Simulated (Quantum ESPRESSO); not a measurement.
# Magnetic state of FeSb2 from several starts, part 2 of 3

Aim: find out which collinear order of FeSb2 costs least.

Quantum ESPRESSO 7.5; PBE; plane waves with GBRV 1.5 PBE potentials, no spin-orbit coupling.

So far, absolute magnetization (μB): step 2 (start 1: ferro ++) 2.43.

## (3) Run 2, typed as antiferro q=(0,0,1/2) +−+−

This order needs a doubled cell of 12 atoms. The wavevector q is in fractions of the reciprocal vectors of the crystal's primitive cell, as the cells of these inputs are built from it; moments change sign between cells as cos(2π q·R).

The input, pw.in:

```
&CONTROL
  calculation = 'scf'
  prefix = 'pwscf'
  outdir = './tmp'
  pseudo_dir = './pseudo'
  disk_io = 'nowf'
/
&SYSTEM
  ibrav = 0
  celldm(1) = 8
  nat = 12
  ntyp = 3
  ecutwfc = 40
  ecutrho = 280
  nbnd = 112
  occupations = 'smearing'
  smearing = 'fd'
  degauss = 0.00367493
  nspin = 2
  starting_magnetization(1) = 0.175
  starting_magnetization(2) = -0.175
  starting_magnetization(3) = 0
/
&ELECTRONS
  conv_thr = 2.4d-08
  electron_maxstep = 150
  mixing_beta = 0.3
/
ATOMIC_SPECIES
Fe1    55.8450 fe_pbe_v1.5.uspp.F.UPF
Fe2    55.8450 fe_pbe_v1.5.uspp.F.UPF
Sb    121.7600 sb_pbe_v1.4.uspp.F.UPF
CELL_PARAMETERS alat
   1.3754844029620    0.0000000000000    0.0000000000000
   0.0000000000000    1.5408354388667    0.0000000000000
   0.0000000000000    0.0000000000000    1.5089463105137
ATOMIC_POSITIONS crystal
Fe1     0.0000000000    0.0000000000    0.0000000000
Fe2     0.0000000000    0.0000000000    0.5000000000
Fe1     0.5000000000    0.5000000000    0.2500000000
Fe2     0.5000000000    0.5000000000    0.7500000000
Sb      0.1882000000    0.6437000000    0.0000000000
Sb      0.1882000000    0.6437000000    0.5000000000
Sb      0.8118000000    0.3563000000    0.0000000000
Sb      0.8118000000    0.3563000000    0.5000000000
Sb      0.6882000000    0.8563000000    0.2500000000
Sb      0.6882000000    0.8563000000    0.7500000000
Sb      0.3118000000    0.1437000000    0.2500000000
Sb      0.3118000000    0.1437000000    0.7500000000
K_POINTS automatic
6 6 5 0 0 0
```

On the command line:

```sh
$ OMP_NUM_THREADS=1 mpirun -n 4 pw.x -nk 4 -in pw.in > pw.out
```

The log of the run:

```text
[banner, memory and clock lines left out]
Program PWSCF v.7.5 starts

     Message from routine setup:
     using ibrav=0 with symmetry is DISCOURAGED, use correct ibrav instead

     bravais-lattice index     =            0
     lattice parameter (alat)  =       8.0000  a.u.
     unit-cell volume          =    1637.4034 (a.u.)^3
     number of atoms/cell      =           12
     number of atomic types    =            3
     number of electrons       =       184.00
     number of Kohn-Sham states=          112
     kinetic-energy cutoff     =      40.0000  Ry
     charge density cutoff     =     280.0000  Ry
     scf convergence threshold =      2.4E-08
     mixing beta               =       0.3000
     number of iterations used =            8  plain     mixing
     Exchange-correlation=  SLA  PW   PBX  PBC
                           (   1   4   3   4   0   0   0)

     celldm(1)=   8.000000  celldm(2)=   0.000000  celldm(3)=   0.000000
     celldm(4)=   0.000000  celldm(5)=   0.000000  celldm(6)=   0.000000

     crystal axes: (cart. coord. in units of alat)
               a(1) = (   1.375484   0.000000   0.000000 )
               a(2) = (   0.000000   1.540835   0.000000 )
               a(3) = (   0.000000   0.000000   1.508946 )

     reciprocal axes: (cart. coord. in units 2 pi/alat)
               b(1) = (  0.727017  0.000000  0.000000 )
               b(2) = (  0.000000  0.648999  0.000000 )
               b(3) = (  0.000000  0.000000  0.662714 )

     PseudoPot. # 1 for Fe read from file:
     fe_pbe_v1.5.uspp.F.UPF
     Pseudo is Ultrasoft + core correction, Zval = 16.0

     PseudoPot. # 2 for Fe read from file:
     fe_pbe_v1.5.uspp.F.UPF
     Pseudo is Ultrasoft + core correction, Zval = 16.0

     PseudoPot. # 3 for Sb read from file:
     sb_pbe_v1.4.uspp.F.UPF
     Pseudo is Ultrasoft + core correction, Zval = 15.0

     atomic species   valence    mass     pseudopotential
     Fe1              16.00    55.84500     Fe( 1.00)
     Fe2              16.00    55.84500     Fe( 1.00)
     Sb               15.00   121.76000     Sb( 1.00)

     Starting magnetic structure
     atomic species   magnetization
     Fe1             0.175
     Fe2            -0.175
     Sb              0.000

      4 Sym. Ops. (no inversion) found ( 2 have fractional translation)

   Cartesian axes

     site n.     atom                  positions (alat units)
         1        Fe1    tau(   1) = (   0.0000000   0.0000000   0.0000000  )
         2        Fe2    tau(   2) = (   0.0000000   0.0000000   0.7544732  )
         3        Fe1    tau(   3) = (   0.6877422   0.7704177   0.3772366  )
         4        Fe2    tau(   4) = (   0.6877422   0.7704177   1.1317097  )
         5        Sb     tau(   5) = (   0.2588662   0.9918358   0.0000000  )
         6        Sb     tau(   6) = (   0.2588662   0.9918358   0.7544732  )
         7        Sb     tau(   7) = (   1.1166182   0.5489997   0.0000000  )
         8        Sb     tau(   8) = (   1.1166182   0.5489997   0.7544732  )
         9        Sb     tau(   9) = (   0.9466084   1.3194174   0.3772366  )
        10        Sb     tau(  10) = (   0.9466084   1.3194174   1.1317097  )
        11        Sb     tau(  11) = (   0.4288760   0.2214181   0.3772366  )
        12        Sb     tau(  12) = (   0.4288760   0.2214181   1.1317097  )

     number of k points=    48  Fermi-Dirac smearing, width (Ry)=  0.0037
                       cart. coord. in units 2pi/alat
        k(    1) = (   0.0000000   0.0000000   0.0000000), wk =   0.0055556
        k(    2) = (   0.0000000   0.0000000   0.1325428), wk =   0.0111111
        k(    3) = (   0.0000000   0.0000000   0.2650856), wk =   0.0111111
        k(    4) = (   0.0000000   0.1081664   0.0000000), wk =   0.0111111
        k(    5) = (   0.0000000   0.1081664   0.1325428), wk =   0.0222222
        [... 43 further k-points ...]

     Dense  grid:   129479 G-vectors     FFT dimensions: (  60,  72,  72)

     Smooth grid:    55973 G-vectors     FFT dimensions: (  48,  50,  60)

     Check: negative core charge=   -0.000018
     Generating pointlists ...
     new r_m :   0.2504 (alat units)  2.0030 (a.u.) for type    1
     new r_m :   0.2504 (alat units)  2.0030 (a.u.) for type    2
     new r_m :   0.2504 (alat units)  2.0030 (a.u.) for type    3

     Initial potential from superposition of free atoms

     starting charge     171.9999, renormalised to     184.0000
     Starting wfcs are  124 randomized atomic wfcs

     Self-consistent Calculation

     iteration #  1     ecut=    40.00 Ry     beta= 0.30
     Davidson diagonalization with overlap
     ethr =  1.00E-02,  avg # of iterations =  4.0

     total energy              =   -2476.16887814 Ry
     estimated scf accuracy    <      23.77571407 Ry

     total magnetization       =    -0.00 Bohr mag/cell
     absolute magnetization    =     7.91 Bohr mag/cell

     iteration #  2     ecut=    40.00 Ry     beta= 0.30
     Davidson diagonalization with overlap
     ethr =  1.00E-02,  avg # of iterations =  3.0

     total energy              =   -2477.69570095 Ry
     estimated scf accuracy    <      41.70642386 Ry

     total magnetization       =    -0.00 Bohr mag/cell
     absolute magnetization    =     1.06 Bohr mag/cell

     [... further iterations left out ...]

     iteration # 19     ecut=    40.00 Ry     beta= 0.30
     Davidson diagonalization with overlap
     ethr =  1.22E-10,  avg # of iterations =  2.2

     total energy              =   -2480.99909871 Ry
     estimated scf accuracy    <       0.00000006 Ry

     total magnetization       =     0.00 Bohr mag/cell
     absolute magnetization    =     3.08 Bohr mag/cell

     iteration # 20     ecut=    40.00 Ry     beta= 0.30
     Davidson diagonalization with overlap
     ethr =  3.43E-11,  avg # of iterations =  3.0

     Magnetic moment per site  (integrated on atomic sphere of radius R)
     atom   1 (R=0.250)  charge= 14.6970  magn=  0.6480
     atom   2 (R=0.250)  charge= 14.6970  magn= -0.6477
     atom   3 (R=0.250)  charge= 14.6970  magn=  0.6480
     atom   4 (R=0.250)  charge= 14.6970  magn= -0.6477
     atom   5 (R=0.250)  charge= 11.8791  magn= -0.0106
     atom   6 (R=0.250)  charge= 11.8791  magn=  0.0106
     atom   7 (R=0.250)  charge= 11.8791  magn= -0.0106
     atom   8 (R=0.250)  charge= 11.8791  magn=  0.0106
     atom   9 (R=0.250)  charge= 11.8791  magn= -0.0106
     atom  10 (R=0.250)  charge= 11.8791  magn=  0.0106
     atom  11 (R=0.250)  charge= 11.8791  magn= -0.0106
     atom  12 (R=0.250)  charge= 11.8791  magn=  0.0106

     End of self-consistent calculation

     [... lines left out ...]
     the Fermi energy is    13.6593 ev

!    total energy              =   -2480.99909889 Ry
     estimated scf accuracy    <       0.00000001 Ry
     smearing contrib. (-TS)   =      -0.00273714 Ry
     internal energy E=F+TS    =   -2480.99636174 Ry

     The total energy is F=E-TS. E is the sum of the following terms:
     one-electron contribution =   -1185.56484058 Ry
     hartree contribution      =     705.93682824 Ry
     xc contribution           =    -469.92278653 Ry
     ewald contribution        =   -1531.44556288 Ry

     total magnetization       =     0.00 Bohr mag/cell
     absolute magnetization    =     3.09 Bohr mag/cell

     convergence has been achieved in  20 iterations
```

Wall time 14 min (4 MPI ranks of Arm Neoverse V2, shared host); peak memory 2.2 GiB.

Spin moment in the atom's sphere by atom:

```tsv
atom	spin moment in the atom's sphere (μB)
Fe1	0.648
Fe2	-0.648
Fe3	0.648
Fe4	-0.648
Sb5	-0.011
Sb6	0.011
Sb7	-0.011
Sb8	0.011
Sb9	-0.011
Sb10	0.011
Sb11	-0.011
Sb12	0.011
```

This step gave:

| Item | Value |
| --- | --- |
| smearing term TS | 0.03724 eV |
| magnetization | 0 μB |
| absolute magnetization | 3.088 μB |
| final state | antiferromagnetic |

Spin density in the ab plane at fractional z = 0.000, with atoms of Fe and Sb within 0.2 Å of it.

Ten even steps from '0' (0.0 e/Å³) to '9' (1.2 e/Å³), each cell a mean:
```
4200000000000015
0000000000000000
0000000000000000
0000000000000000
0000000000000000
0000000000000000
0000000000000000
0000000000000000
0000000000000000
0000000000000000
0000000000000000
0000000000000000
0000000000000000
0000000000000000
0000000000000000
1100000000000001
9610000000000028
```
Columns run along a (5.8 Å), rows up along b (6.5 Å). Atoms in or near the plane, at fractional coordinates: Fe at (0.00, 0.00), Sb at (0.19, 0.64), Sb at (0.81, 0.36).

Valence density in the ab plane at fractional z = 0.000, with atoms of Fe and Sb within 0.2 Å of it. It is the smooth field of the valence electrons, not physical close to the nuclei.

Ten steps, logarithmic in the rise over the least value, from '0' (0 e/Å³) to '9' (22 e/Å³), each cell a mean:
```
9731000000001259
5321000000011125
2221100000011111
1233210000000001
2467521000000001
2589741000000001
2588731100000001
2355421100011111
1222211001123322
1100000001246753
1000000001258973
1000000001257863
1000000000134542
1100000000012222
3211110000001122
8521100000000137
9831100000001269
```
Columns run along a (5.8 Å), rows up along b (6.5 Å). Atoms in or near the plane, at fractional coordinates: Fe at (0.00, 0.00), Sb at (0.19, 0.64), Sb at (0.81, 0.36).

## (4) Start 3: antiferro +−

The input, pw.in:

```
&CONTROL
  calculation = 'scf'
  prefix = 'pwscf'
  outdir = './tmp'
  pseudo_dir = './pseudo'
  disk_io = 'nowf'
/
&SYSTEM
  ibrav = 0
  celldm(1) = 8
  nat = 6
  ntyp = 3
  ecutwfc = 40
  ecutrho = 280
  nbnd = 58
  occupations = 'smearing'
  smearing = 'fd'
  degauss = 0.00367493
  nspin = 2
  starting_magnetization(1) = 0.175
  starting_magnetization(2) = -0.175
  starting_magnetization(3) = 0
/
&ELECTRONS
  conv_thr = 1.2d-08
  electron_maxstep = 150
  mixing_beta = 0.3
/
ATOMIC_SPECIES
Fe1    55.8450 fe_pbe_v1.5.uspp.F.UPF
Fe2    55.8450 fe_pbe_v1.5.uspp.F.UPF
Sb    121.7600 sb_pbe_v1.4.uspp.F.UPF
CELL_PARAMETERS alat
   1.3754844029620    0.0000000000000    0.0000000000000
   0.0000000000000    1.5408354388667    0.0000000000000
   0.0000000000000    0.0000000000000    0.7544731552568
ATOMIC_POSITIONS crystal
Fe1     0.0000000000    0.0000000000    0.0000000000
Fe2     0.5000000000    0.5000000000    0.5000000000
Sb      0.1882000000    0.6437000000    0.0000000000
Sb      0.8118000000    0.3563000000    0.0000000000
Sb      0.6882000000    0.8563000000    0.5000000000
Sb      0.3118000000    0.1437000000    0.5000000000
K_POINTS automatic
6 6 10 0 0 0
```

The log of the run:

```text
     [... lines left out ...]
Program PWSCF v.7.5 starts
     [... lines left out ...]
     number of atoms/cell      =            6
     [... lines left out ...]
     number of electrons       =        92.00
     number of Kohn-Sham states=           58
     kinetic-energy cutoff     =      40.0000  Ry
     charge density cutoff     =     280.0000  Ry
     scf convergence threshold =      1.2E-08
     [... lines left out ...]
      4 Sym. Ops., with inversion, found
     [... lines left out ...]
     number of k points=   120  Fermi-Dirac smearing, width (Ry)=  0.0037
     [... lines left out ...]
     iteration # 18     ecut=    40.00 Ry     beta= 0.30
     [... lines left out ...]
     Magnetic moment per site  (integrated on atomic sphere of radius R)
     atom   1 (R=0.250)  charge= 14.6865  magn=  1.3048
     atom   2 (R=0.250)  charge= 14.6866  magn= -1.3048
     atom   3 (R=0.250)  charge= 11.8834  magn=  0.0120
     atom   4 (R=0.250)  charge= 11.8834  magn=  0.0120
     atom   5 (R=0.250)  charge= 11.8834  magn= -0.0120
     atom   6 (R=0.250)  charge= 11.8834  magn= -0.0120
     [... lines left out ...]
     the Fermi energy is    13.6999 ev
!    total energy              =   -1240.49991139 Ry
     estimated scf accuracy    <          6.6E-09 Ry
     smearing contrib. (-TS)   =      -0.00317262 Ry
     [... lines left out ...]
     total magnetization       =     0.00 Bohr mag/cell
     absolute magnetization    =     3.01 Bohr mag/cell
     convergence has been achieved in  18 iterations
```

It took 5.1 min on 4 MPI ranks; peak memory 1.4 GiB.

Spin moment in the atom's sphere by atom:

```tsv
atom	spin moment in the atom's sphere (μB)
Fe1	1.30
Fe2	-1.30
Sb3	0.01
Sb4	0.01
Sb5	-0.01
Sb6	-0.01
```

This step gave:

```yaml
smearing_term_ts: 0.04317 eV
magnetization: 0 μB
absolute_magnetization: 3.014 μB
final_state: antiferromagnetic
```

## (5) Run 4, typed as antiferro q=(0,1/2,0) +−+−

This order needs a doubled cell of 12 atoms.

The input, pw.in:

```
&CONTROL
  calculation = 'scf'
  prefix = 'pwscf'
  outdir = './tmp'
  pseudo_dir = './pseudo'
  disk_io = 'nowf'
/
&SYSTEM
  ibrav = 0
  celldm(1) = 8
  nat = 12
  ntyp = 3
  ecutwfc = 40
  ecutrho = 280
  nbnd = 112
  occupations = 'smearing'
  smearing = 'fd'
  degauss = 0.00367493
  nspin = 2
  starting_magnetization(1) = 0.175
  starting_magnetization(2) = -0.175
  starting_magnetization(3) = 0
/
&ELECTRONS
  conv_thr = 2.4d-08
  electron_maxstep = 150
  mixing_beta = 0.3
/
ATOMIC_SPECIES
Fe1    55.8450 fe_pbe_v1.5.uspp.F.UPF
Fe2    55.8450 fe_pbe_v1.5.uspp.F.UPF
Sb    121.7600 sb_pbe_v1.4.uspp.F.UPF
CELL_PARAMETERS alat
   1.3754844029620    0.0000000000000    0.0000000000000
   0.0000000000000    3.0816708777335    0.0000000000000
   0.0000000000000    0.0000000000000    0.7544731552568
ATOMIC_POSITIONS crystal
Fe1     0.0000000000    0.0000000000    0.0000000000
Fe2     0.0000000000    0.5000000000    0.0000000000
Fe1     0.5000000000    0.2500000000    0.5000000000
Fe2     0.5000000000    0.7500000000    0.5000000000
Sb      0.1882000000    0.3218500000    0.0000000000
Sb      0.1882000000    0.8218500000    0.0000000000
Sb      0.8118000000    0.1781500000    0.0000000000
Sb      0.8118000000    0.6781500000    0.0000000000
Sb      0.6882000000    0.4281500000    0.5000000000
Sb      0.6882000000    0.9281500000    0.5000000000
Sb      0.3118000000    0.0718500000    0.5000000000
Sb      0.3118000000    0.5718500000    0.5000000000
K_POINTS automatic
6 3 10 0 0 0
```

The log of the run:

```text
     [... lines left out ...]
Program PWSCF v.7.5 starts
     [... lines left out ...]
     number of atoms/cell      =           12
     [... lines left out ...]
     number of electrons       =       184.00
     number of Kohn-Sham states=          112
     kinetic-energy cutoff     =      40.0000  Ry
     charge density cutoff     =     280.0000  Ry
     scf convergence threshold =      2.4E-08
     [... lines left out ...]
      4 Sym. Ops. (no inversion) found ( 2 have fractional translation)
     [... lines left out ...]
     number of k points=    48  Fermi-Dirac smearing, width (Ry)=  0.0037
     [... lines left out ...]
     iteration # 21     ecut=    40.00 Ry     beta= 0.30
     [... lines left out ...]
     Magnetic moment per site  (integrated on atomic sphere of radius R)
     atom   1 (R=0.250)  charge= 14.6901  magn=  1.1572
     atom   2 (R=0.250)  charge= 14.6900  magn= -1.1568
     atom   3 (R=0.250)  charge= 14.6901  magn=  1.1572
     atom   4 (R=0.250)  charge= 14.6900  magn= -1.1568
     atom   5 (R=0.250)  charge= 11.8820  magn= -0.0149
     atom   6 (R=0.250)  charge= 11.8820  magn=  0.0149
     atom   7 (R=0.250)  charge= 11.8825  magn= -0.0366
     atom   8 (R=0.250)  charge= 11.8825  magn=  0.0366
     atom   9 (R=0.250)  charge= 11.8820  magn=  0.0149
     atom  10 (R=0.250)  charge= 11.8820  magn= -0.0149
     atom  11 (R=0.250)  charge= 11.8825  magn= -0.0366
     atom  12 (R=0.250)  charge= 11.8825  magn=  0.0366
     [... lines left out ...]
     the Fermi energy is    13.6912 ev
!    total energy              =   -2480.99710064 Ry
     estimated scf accuracy    <       0.00000002 Ry
     smearing contrib. (-TS)   =      -0.00686452 Ry
     [... lines left out ...]
     total magnetization       =     0.00 Bohr mag/cell
     absolute magnetization    =     5.50 Bohr mag/cell
     convergence has been achieved in  21 iterations
```

Wall time 14 min (4 MPI ranks); peak memory 2.2 GiB; 58 min of CPU time.

Read from the output:

* smearing term TS: 0.09340 eV
* magnetization: 0 μB
* absolute magnetization: 5.496 μB
* final state: antiferromagnetic
* largest moment: 1.157 μB

(Part 2 of 3 ends here.)

[Logs and program files are shortened in this print: banners, set-up blocks, solver, clock and traceback lines can be left out without a mark of their own.]

[Logs are printed without paths, hosts, clocks, repeated set-up lines and the standing remarks that a program may print on its own settings, such as how far it seeks lower states.]

[Hosts, paths, dates, database ids (printed as entryN), source tags and the programs' standing remarks are cut or masked in the printed files.]

[Where a cell is said to come from a database of computed structures, the database is the Materials Project.]
